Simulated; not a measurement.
# Ab initio melt-quench of Bi7.4O65.4Te27.2 (162 atoms)

Aim: cool Bi7.4O65.4Te27.2 (162 atoms) from the melt with forces from DFT, and see what structure freezes in.

Method: Kohn-Sham DFT, PBE+D3(BJ), PAW (set soft_2, large core), plane waves.

**What experiment says.** The density of a melt-quenched bismuth tellurite glass with 12 mol% Bi2O3 was measured by immersion in water (“Optical Properties of Bismuth Tellurite Based Glass”, 2012, PMC3344235): density 6.03 g/cm³; optical gap 2.7 eV (by UV-Vis absorption, indirect gap).

## (1) The structure

The cell holds 162 atoms: 12 Bi, 106 O and 44 Te. Cell: a = 13.931 Å, b = 13.931 Å, c = 13.931 Å, α = 90.0°, β = 90.0°, γ = 90.0°. 162 atoms (12 Bi, 106 O, 44 Te) packed at random in a cube at 6.03 g/cm³ and pushed apart as soft spheres, cations and anions kept from their own kind; a start for melting by ab initio MD, not an equilibrated structure. The starting density is a measured one.

What the set-up can't give: The Brillouin zone is sampled at Γ only, in a cell whose shortest periodic width is 14 Å. No spin–orbit coupling is included, so levels derived from the heavy atoms are approximate.

## (2) Single point at the start

The forces at the start show how far the geometry lies from a minimum of this functional.

input.yaml

```yaml
crystal:
  lattice:
    - [13.9311, 0.0, 0.0]
    - [0.0, 13.9311, 0.0]
    - [0.0, 0.0, 13.9311]
  atoms:
    - { symbol: Bi, position: [0.49754, 0.14896, 0.66287] }
    - { symbol: Bi, position: [0.41798, 0.75453, 0.45129] }
    - { symbol: Bi, position: [0.10316, 0.93723, 0.03538] }
    - { symbol: Bi, position: [0.99671, 0.91028, 0.38475] }
    - { symbol: Bi, position: [0.94578, 0.36197, 0.8801] }
    - { symbol: Bi, position: [0.71856, 0.63084, 0.06998] }
    - { symbol: Bi, position: [0.68598, 0.10123, 0.72936] }
    - { symbol: Bi, position: [0.30214, 0.96333, 0.0794] }
    - { symbol: Bi, position: [0.14131, 0.99254, 0.56952] }
    - { symbol: Bi, position: [0.51439, 0.63783, 0.04817] }
    - { symbol: Bi, position: [0.5975, 0.6102, 0.33522] }
    - { symbol: Bi, position: [0.00658, 0.51269, 0.31621] }
    - { symbol: O, position: [0.14121, 0.66442, 0.9733] }
    - { symbol: O, position: [0.5648, 0.65125, 0.75045] }
    - { symbol: O, position: [0.2092, 0.09035, 0.77776] }
    - { symbol: O, position: [0.56842, 0.39116, 0.05148] }
    - { symbol: O, position: [0.87203, 0.45155, 0.06046] }
    - { symbol: O, position: [0.54758, 0.81617, 0.96006] }
    - { symbol: O, position: [0.16361, 0.31062, 0.2217] }
    - { symbol: O, position: [0.11732, 0.70291, 0.63477] }
    - { symbol: O, position: [0.27199, 0.68057, 0.4945] }
    - { symbol: O, position: [0.95563, 0.22997, 0.27357] }
    - { symbol: O, position: [0.30758, 0.91378, 0.66826] }
    - { symbol: O, position: [0.253, 0.80092, 0.14988] }
    - { symbol: O, position: [0.40353, 0.59428, 0.92447] }
    - { symbol: O, position: [0.1227, 0.95216, 0.19254] }
    - { symbol: O, position: [0.35136, 0.23102, 0.63488] }
    - { symbol: O, position: [0.22733, 0.6036, 0.73449] }
    - { symbol: O, position: [0.87873, 0.53435, 0.23974] }
    - { symbol: O, position: [0.13852, 0.94723, 0.41919] }
    - { symbol: O, position: [0.9179, 0.1321, 0.81996] }
    - { symbol: O, position: [0.44117, 0.15069, 0.17417] }
    [... 124 atom lines left out ...]
    - { symbol: Te, position: [0.58839, 0.53324, 0.82863] }
    - { symbol: Te, position: [0.38642, 0.3339, 0.11471] }
    - { symbol: Te, position: [0.64802, 0.86705, 0.62565] }
    - { symbol: Te, position: [0.73199, 0.43163, 0.01407] }
    - { symbol: Te, position: [0.70979, 0.99192, 0.36673] }
    - { symbol: Te, position: [0.82698, 0.24679, 0.1898] }
kpoints:
  mp_grid: { grid: [1, 1, 1] }
hamiltonian:
  xc: pbe
  pseudopotentials: { kind: paw, core: large }
  dispersion: d3bj
scf:
  occupations: { method: fermi_dirac, width: 0.155 }
output:
  forces: true
```

Command:

```console
$ dft run input.yaml --threads 32 --pin off --max-ram 92160MiB --backend cuda --events-out ev --progress --plain --runs-dir out --max-vram 78GiB
```

Numbers of over 12 decimals in the logs are rounded to 6 here.

The program printed:

```text
band count auto-derived: 719 (N_el = 1080.0; filled up to band 540; 702 by the electrons, moments and atoms)
Engine: dft, aarch64-unknown-linux-gnu
Pseudopotentials: kind: paw
Pseudopotential: Bi, paw, valence charge 15, recommended cutoff 420 eV (normal), Bi.paw
Pseudopotential: O, paw, valence charge 6, recommended cutoff 420 eV (normal), O.paw
Pseudopotential: Te, paw, valence charge 6, recommended cutoff 420 eV (normal), Te.paw#standard-large-core
[... 5 lines on functional and potentials left out ...]
device memory: the entry about to start is reckoned to put 7.0 GiB on a device that reports 179.6 GiB free (of which the cap on the GPU budget leaves the run 78.0 GiB)
GPU FFT provider: cuFFT
GPU libraries: cuBLAS 13.8.1, cuFFT 12.4.0, cuSOLVER 12.3.2
GPU matrix products: emulated (plane waves: as basis.precision tells), large ones in fixed point in workspaces of 1.00 GiB
Crystal: 162 atoms, lattice volume = 2703.686 Å³
Basis set: ecut = 420 eV, 52635 PW (Γ), exchange–correlation on 192×192×192 points (8 copies of the dense FFT grid, shifted against one another)
Bands: 719, of which v1, the nominal top of the filled ones, is band 540 counted from 1 (539 counted from 0)
Symmetry: 1 space group operations
Space group: P1 (ITA 1), of the structure as read, at distance tolerance 1.4e-4 Å
k-points: 1
[... 7 lines on functional and potentials left out ...]
Initial density: superposition of atomic densities (chi_scale 0.1, normalization cell), built separately for each of the 4 bonded fragments (scf.initial_density.interfragment_charge_transfer: auto; true builds it for the cell as a whole; a typed value also counts as a typed key of the start: scf.initial_density.chi_scale says what that changes, if anything)
Initial wavefunctions: pseudopotential atomic-orbital guess
GPU buffer pool allocated for 884736 grid points (all kernels)
GPU transforms: local potential and band sums: pruned to the plane-wave sphere, on 96×96×96
Functional: x = pbe(κ = 0.804, μ = 0.219515), c = pbe(β = 0.066725)
SCF iter   1: F=—  HF=-426280.150911 eV  |F-HF|=—  |Δ(HF+E_count)|=         —  Δρ=1.18e-1  dr2=1.17e3  ethr=3.10e-3  ⟨swp⟩=6.0  Hψ=3034  notcnv=0  defer=29
preconditioner: auto → LDOS  [metal: Δε(μ)=0.022 eV  Ē_g=10.342 eV  σ=0.155 eV  W_gap=0.03  n_scr=586 (ndim 8)  ℏωp=22.1 eV  f_vac=0.028  D(μ)=90.26/eV (n_scr^D=690)  β→1.0]
SCF iter   2: F=—  HF=-426295.865371 eV  |F-HF|=—  |Δ(HF+E_count)|=    1.57e1  Δρ=1.45e-1  dr2=1.45e3  ethr=3.10e-3  ⟨swp⟩=5.0  Hψ=2109  notcnv=0  defer=39
SCF iter   3: F=—  HF=-426211.093138 eV  |F-HF|=—  |Δ(HF+E_count)|=    8.48e1  Δρ=5.78e-2  dr2=1.52e2  ethr=3.10e-3  ⟨swp⟩=6.0  Hψ=2723  notcnv=0  defer=43
SCF iter   4: F=—  HF=-426202.012562 eV  |F-HF|=—  |Δ(HF+E_count)|=    9.08e0  Δρ=5.19e-2  dr2=1.49e2  ethr=3.10e-3  ⟨swp⟩=3.0  Hψ=1470  notcnv=0  defer=44
SCF iter   5: F=—  HF=-426198.949479 eV  |F-HF|=—  |Δ(HF+E_count)|=    3.06e0  Δρ=3.14e-2  dr2=5.32e1  ethr=3.10e-3  ⟨swp⟩=2.0  Hψ=1149  notcnv=0  defer=44
SCF iter   6: F=—  HF=-426196.201802 eV  |F-HF|=—  |Δ(HF+E_count)|=    2.75e0  Δρ=1.79e-2  dr2=1.61e1  ethr=3.10e-3  ⟨swp⟩=2.0  Hψ=1114  notcnv=0  defer=44
SCF iter   7: F=—  HF=-426195.989656 eV  |F-HF|=—  |Δ(HF+E_count)|=   2.12e-1  Δρ=1.12e-2  dr2=6.53e0  ethr=1.49e-3  ⟨swp⟩=5.0  Hψ=837  notcnv=0  defer=41
SCF iter   8: F=—  HF=-426195.893837 eV  |F-HF|=—  |Δ(HF+E_count)|=   9.58e-2  Δρ=4.77e-3  dr2=8.32e-1  ethr=6.05e-4  ⟨swp⟩=1.0  Hψ=678  notcnv=0  defer=41
SCF iter   9: F=—  HF=-426195.881876 eV  |F-HF|=—  |Δ(HF+E_count)|=   1.20e-2  Δρ=2.91e-3  dr2=4.18e-1  ethr=7.70e-5  ⟨swp⟩=1.0  Hψ=678  notcnv=0  defer=41
SCF iter  10: F=—  HF=-426195.885404 eV  |F-HF|=—  |Δ(HF+E_count)|=   3.53e-3  Δρ=2.72e-3  dr2=3.95e-1  ethr=3.87e-5  ⟨swp⟩=2.0  Hψ=1050  notcnv=0  defer=41
SCF iter  11: F=—  HF=-426195.880904 eV  |F-HF|=—  |Δ(HF+E_count)|=   4.50e-3  Δρ=7.54e-4  dr2=3.20e-2  ethr=3.65e-5  ⟨swp⟩=1.0  Hψ=678  notcnv=0  defer=41
SCF iter  12: F=—  HF=-426195.874813 eV  |F-HF|=—  |Δ(HF+E_count)|=   6.09e-3  Δρ=1.52e-4  dr2=1.09e-3  ethr=2.96e-6  ⟨swp⟩=1.0  Hψ=678  notcnv=0  defer=41
SCF iter  13: F=—  HF=-426195.874840 eV  |F-HF|=—  |Δ(HF+E_count)|=   2.74e-5  Δρ=5.57e-5  dr2=1.40e-4  ethr=1.01e-7  ⟨swp⟩=2.0  Hψ=679  notcnv=0  defer=41
SCF iter  14: F=—  HF=-426195.879601 eV  |F-HF|=—  |Δ(HF+E_count)|=   4.76e-3  Δρ=1.85e-5  dr2=1.08e-5  ethr=1.29e-8  ⟨swp⟩=2.0  Hψ=1104  notcnv=0  defer=41
SCF iter  15: F=—  HF=-426195.879601 eV  |F-HF|=—  |Δ(HF+E_count)|=   1.98e-7  Δρ=6.67e-6  dr2=1.41e-6  ethr=1.00e-9  ⟨swp⟩=2.0  Hψ=1072  notcnv=0  defer=41
SCF iter  16: F=-426195.879601 eV  HF=-426195.879601 eV  |F-HF|=1.31e-7  |Δ(HF+E_count)|=   2.99e-8  Δρ=2.58e-6  dr2=1.66e-7  ethr=9.26e-11  ⟨swp⟩=3.0  Hψ=1683  notcnv=0
SCF 1 converged in 16 iterations: F = -426195.879601 eV  dr2 = 1.66e-7
  greatest PAW one-centre occupation: 0.992 electrons in one spin orbital (limit 2), on the Bi atom at site 6 (counted from 0), in its partial waves of l = 2
SCF converged after 16 iterations
Free energy (F): -426195.879601 eV
Harris-Foulkes:  -426195.879601 eV  (|F-HF|=1.31e-7)
Internal energy: -426186.221719 eV  (E = F + TS)
E sigma→0 (E₀):  -426191.050660 eV
Entropy (-TS):   -9.657882 eV (-59.617 meV/atom)
Fermi energy:    5.841599 eV
--- Per-component energies (eV) ---
  E_band       = -3137.393819
  E_kinetic    = 24635.426448
  E_local      = -70488.756204  (includes V_loc(G=0)·N_el)
  E_nonlocal   = 13611.766422
  E_hartree    = 25680.335106
  E_xc         = -25011.810712
  E_vxc        = -15089.497942  (∫ρ·V_xc dr)
  E_paw        = -339868.092319  (= ΣΔE_a)
  E_vpaw       = -7167.230387  (= ΣTr[D̂ρ^β])
  E_aug_tail   = 0.236358  (compensation charges beyond the density's cutoff)
  E_ewald      = -54710.481278
  E_disp       = -34.845540  (pairwise vdW)
  E_smearing   = -9.657882  (= −TS)
  E_closure    = -0.000000  (closes the sum)
  Σ components = -426195.879601   (vs F -426195.879601, Δ=0.00e0)
--- Forces (eV/Å), atoms counted from 1 ---
[... 162 lines of forces left out ...]
  max |Σ_I F_I| component: 1.44e-4 eV/Å
```

Elapsed: 2 s, on 1 × NVIDIA GB200 with 32 threads of Arm Neoverse V2, shared host; peak memory 1.5 GiB.

That memory is the host's; the program planned up to 7 GiB on the GPU. Forces of this run were stored rounded, and per-atom blocks of the log weren't kept.

The program notes that potentials were chosen by core size.

The run gave:

```
free energy            : -426195.8796 eV
free energy per atom   : -2630.8388 eV/atom
SCF cycles             : 16
r.m.s. force component : 1.576 eV/Å
longest force          : 6.309 eV/Å
Fermi energy           : 5.842 eV
```

The r.m.s. force component of 1.6 eV/Å sets the starting point.

Length of the force by element:

| element | coordination | atoms | mean length of the force (eV/Å) | spread | least | most |
| --- | --- | --- | --- | --- | --- | --- |
| Bi | all | 12 | 4.00 | 1.42 | 1.55 | 6.31 |
| O | all | 106 | 1.66 | 0.700 | 0.335 | 3.41 |
| Te | all | 44 | 3.63 | 1.23 | 1.24 | 6.15 |

## (3) Melting at 1800 K

The random start is held at a high temperature, to make it forget its packing.

input.yaml, as its differences from that of step 2:

```diff
@@ -17 +17,8 @@
   forces: true
+md:
+  timestep: 2
+  n_steps: 300
+  ensemble: nvt_langevin
+  temperature: 1800
+  initial_velocities: maxwell_boltzmann
+  seed: 9409
```

The program printed:

```text
Warning: md: disabling space-group detection — thermal motion breaks the input geometry's symmetry, so no spatial operation reduces the k-mesh or symmetrises the density; time reversal is kept, so that k and −k are solved as one point where they differ and the mesh holds both, and exact exchange and, on two spinor components, a DFT+U term hold to it where the run has them: [...]
[...]
Crystal: 162 atoms, lattice volume = 2703.686 Å³
Basis set: ecut = 420 eV, 52635 PW (Γ), exchange–correlation on 192×192×192 points (8 copies of the dense FFT grid, shifted against one another)
Bands: 719, of which v1, the nominal top of the filled ones, is band 540 counted from 1 (539 counted from 0)
Symmetry: 1 space group operations
k-points: 1
[...]
SCF iter   1: F=—  HF=-426280.150922 eV  |F-HF|=—  |Δ(HF+E_count)|=         —  Δρ=1.18e-1  dr2=1.17e3  ethr=3.10e-3  ⟨swp⟩=6.0  Hψ=3034  notcnv=0  defer=29
[...]
SCF iter   2: F=—  HF=-426295.865888 eV  |F-HF|=—  |Δ(HF+E_count)|=    1.57e1  Δρ=1.45e-1  dr2=1.45e3  ethr=3.10e-3  ⟨swp⟩=5.0  Hψ=2109  notcnv=0  defer=39
[...]
SCF iter  17: F=-426195.879601 eV  HF=-426195.879601 eV  |F-HF|=3.09e-8  |Δ(HF+E_count)|=   8.03e-9  Δρ=1.08e-6  dr2=3.85e-8  ethr=9.26e-12  ⟨swp⟩=3.0  Hψ=1828  notcnv=0
SCF 1 converged in 17 iterations: F = -426195.879601 eV  dr2 = 3.85e-8
[...]
md step     0: t =     0.00 fs  T =  1788.9 K  F+E_penalty+E_count = -426195.87960118 eV  E_kin = 37.459548 eV  (17 SCF iters)
[... from here on, the SCF cycles and remarks between the steps are left out ...]
md step    20: t =    40.00 fs  T =  3804.1 K  F+E_penalty+E_count = -426256.28017424 eV  E_kin = 79.659247 eV  (13 SCF iters, 3 dispersion substeps)
md step    44: t =    88.00 fs  T =  3433.5 K  F+E_penalty+E_count = -426288.25590983 eV  E_kin = 71.898416 eV  (10 SCF iters, 3 dispersion substeps)
md step    68: t =   136.00 fs  T =  2651.4 K  F+E_penalty+E_count = -426305.33637346 eV  E_kin = 55.520623 eV  (11 SCF iters, 3 dispersion substeps)
md step    92: t =   184.00 fs  T =  2484.6 K  F+E_penalty+E_count = -426319.38636215 eV  E_kin = 52.026895 eV  (10 SCF iters, 3 dispersion substeps)
md step   116: t =   232.00 fs  T =  2408.9 K  F+E_penalty+E_count = -426330.37899688 eV  E_kin = 50.442935 eV  (14 SCF iters, 3 dispersion substeps)
md step   140: t =   280.00 fs  T =  1988.3 K  F+E_penalty+E_count = -426332.69049056 eV  E_kin = 41.635432 eV  (16 SCF iters, 3 dispersion substeps)
md step   164: t =   328.00 fs  T =  2125.5 K  F+E_penalty+E_count = -426342.00439598 eV  E_kin = 44.508682 eV  (13 SCF iters, 3 dispersion substeps)
md step   188: t =   376.00 fs  T =  2054.5 K  F+E_penalty+E_count = -426343.88713745 eV  E_kin = 43.021165 eV  (13 SCF iters, 3 dispersion substeps)
md step   212: t =   424.00 fs  T =  1932.2 K  F+E_penalty+E_count = -426352.43996205 eV  E_kin = 40.461514 eV  (13 SCF iters, 3 dispersion substeps)
md step   232: t =   464.00 fs  T =  1937.9 K  F+E_penalty+E_count = -426353.96503137 eV  E_kin = 40.579669 eV  (13 SCF iters, 3 dispersion substeps)
md step   236: t =   472.00 fs  T =  1882.5 K  F+E_penalty+E_count = -426350.96881200 eV  E_kin = 39.419180 eV  (13 SCF iters, 3 dispersion substeps)
md step   240: t =   480.00 fs  T =  1812.1 K  F+E_penalty+E_count = -426352.49927597 eV  E_kin = 37.944910 eV  (18 SCF iters, 3 dispersion substeps)
md step   244: t =   488.00 fs  T =  1903.0 K  F+E_penalty+E_count = -426353.48361123 eV  E_kin = 39.848890 eV  (16 SCF iters, 3 dispersion substeps)
md step   248: t =   496.00 fs  T =  1828.9 K  F+E_penalty+E_count = -426351.85707808 eV  E_kin = 38.297567 eV  (15 SCF iters, 3 dispersion substeps)
md step   252: t =   504.00 fs  T =  1804.6 K  F+E_penalty+E_count = -426350.42432779 eV  E_kin = 37.789441 eV  (13 SCF iters, 3 dispersion substeps)
md step   256: t =   512.00 fs  T =  1829.2 K  F+E_penalty+E_count = -426350.83151639 eV  E_kin = 38.303577 eV  (13 SCF iters, 3 dispersion substeps)
md step   260: t =   520.00 fs  T =  1808.0 K  F+E_penalty+E_count = -426350.70621569 eV  E_kin = 37.859865 eV  (17 SCF iters, 3 dispersion substeps)
md step   264: t =   528.00 fs  T =  1816.1 K  F+E_penalty+E_count = -426349.41122427 eV  E_kin = 38.028340 eV  (14 SCF iters, 3 dispersion substeps)
md step   268: t =   536.00 fs  T =  1969.1 K  F+E_penalty+E_count = -426351.65490814 eV  E_kin = 41.233481 eV  (13 SCF iters, 3 dispersion substeps)
md step   272: t =   544.00 fs  T =  1962.3 K  F+E_penalty+E_count = -426350.63506317 eV  E_kin = 41.091158 eV  (12 SCF iters, 3 dispersion substeps)
md step   276: t =   552.00 fs  T =  1864.8 K  F+E_penalty+E_count = -426349.71516784 eV  E_kin = 39.048420 eV  (12 SCF iters, 3 dispersion substeps)
md step   280: t =   560.00 fs  T =  1892.9 K  F+E_penalty+E_count = -426349.83705125 eV  E_kin = 39.636748 eV  (17 SCF iters, 3 dispersion substeps)
md step   284: t =   568.00 fs  T =  1801.7 K  F+E_penalty+E_count = -426347.67280380 eV  E_kin = 37.727396 eV  (12 SCF iters, 3 dispersion substeps)
md step   288: t =   576.00 fs  T =  1858.8 K  F+E_penalty+E_count = -426348.66670842 eV  E_kin = 38.924443 eV  (12 SCF iters, 3 dispersion substeps)
md step   292: t =   584.00 fs  T =  2034.7 K  F+E_penalty+E_count = -426351.41893792 eV  E_kin = 42.607467 eV  (11 SCF iters)
md step   296: t =   592.00 fs  T =  2026.7 K  F+E_penalty+E_count = -426352.93873658 eV  E_kin = 42.439640 eV  (12 SCF iters, 3 dispersion substeps)
md step   299: t =   598.00 fs  T =  1962.3 K  F+E_penalty+E_count = -426352.90723878 eV  E_kin = 41.090462 eV  (12 SCF iters, 3 dispersion substeps)
md step   300: t =   600.00 fs  T =  1963.8 K  F+E_penalty+E_count = -426352.64610479 eV  E_kin = 41.122042 eV  (16 SCF iters, 3 dispersion substeps)
SCF converged after 16 iterations
Free energy (F): -426352.646105 eV
[...]
Internal energy: -426351.286023 eV  (E = F + TS)
E sigma→0 (E₀):  -426351.966064 eV
Entropy (-TS):   -1.360082 eV (-8.396 meV/atom)
Fermi energy:    6.422997 eV
[...]
--- Forces (eV/Å), atoms counted from 1 ---
[... 162 lines of forces left out ...]
  max |Σ_I F_I| component: 1.43e-4 eV/Å
--- MD trajectory: 300 steps, t = 0.0 → 600.0 fs ---
  final state: T = 1963.8 K   F+E_penalty+E_count = -426352.64610479 eV   E_kin = 41.122042 eV
```

Run time: 4.7 min. Hardware: 1 × NVIDIA GB200 with 32 threads; peak memory 1.8 GiB; 17 min of CPU time.

That memory is the host's.

The program notes that it switched symmetry off.

Rows from the run:

| time (fs) | T (K) | potential (meV/atom) |
| --- | --- | --- |
| 0.0 | 1789 | 0.0 |
| 40.0 | 3804 | -372.8 |
| 80.0 | 3599 | -534.2 |
| 120.0 | 2998 | -639.2 |
| 160.0 | 2836 | -734.8 |
| 200.0 | 2332 | -787.2 |
| 240.0 | 2421 | -847.3 |
| 280.0 | 1988 | -844.5 |
| 320.0 | 2181 | -893.7 |
| 360.0 | 2159 | -919.5 |
| 400.0 | 2114 | -960.2 |
| 440.0 | 1946 | -966.8 |
| 480.0 | 1812 | -966.8 |
| 520.0 | 1808 | -955.7 |
| 560.0 | 1893 | -950.4 |
| 600.0 | 1964 | -967.7 |

Mean square displacement from the first frame to the last: Bi 1.3 Å², O 4.8 Å², Te 2.1 Å².

The mean square displacement by time lag:

| time lag (fs) | Bi (Å²) | O (Å²) | Te (Å²) |
| --- | --- | --- | --- |
| 2 | 1.2e-4 | 0.00148 | 1.9e-4 |
| 14 | 0.00591 | 0.0655 | 0.00890 |
| 26 | 0.0194 | 0.186 | 0.0287 |
| 38 | 0.0394 | 0.316 | 0.0566 |
| 50 | 0.0644 | 0.437 | 0.0906 |
| 64 | 0.0985 | 0.568 | 0.135 |
| 76 | 0.131 | 0.677 | 0.176 |
| 88 | 0.165 | 0.782 | 0.219 |
| 100 | 0.200 | 0.882 | 0.261 |
| 112 | 0.235 | 0.981 | 0.303 |
| 126 | 0.276 | 1.10 | 0.351 |
| 138 | 0.310 | 1.19 | 0.391 |
| 150 | 0.343 | 1.29 | 0.429 |
| 162 | 0.376 | 1.38 | 0.466 |
| 174 | 0.406 | 1.48 | 0.502 |
| 188 | 0.439 | 1.59 | 0.542 |
| 200 | 0.465 | 1.68 | 0.577 |
| 212 | 0.488 | 1.77 | 0.610 |
| 224 | 0.510 | 1.86 | 0.643 |
| 236 | 0.531 | 1.95 | 0.676 |
| 250 | 0.553 | 2.06 | 0.713 |
| 262 | 0.571 | 2.15 | 0.745 |
| 274 | 0.588 | 2.24 | 0.776 |
| 286 | 0.603 | 2.33 | 0.806 |
| 300 | 0.621 | 2.43 | 0.841 |

Over the second half of 600 fs the temperature averages 2008 K, falling from about 2194 to 1931 K (means over the first and last quarter of that half). From first frame to last O has the largest mean square displacement, 4.8 Å² at the end; the farthest move is 4.37 Å. By the end of the lags followed (0.30 ps), the least mobile element has a mean square displacement of 0.62 Å², too little over such short lags to show that the memory of the start is lost. The run spans 0.60 ps, too short for its means to be equilibrium values.

(Continued in part 2 of 5.)

[Logs are printed without paths, hosts, clocks, repeated set-up lines and the standing remarks that a program may print on its own settings, such as how far it seeks lower states.]

[Hosts, paths, dates, database ids (printed as entryN), source tags and the programs' standing remarks are cut or masked in the printed files.]
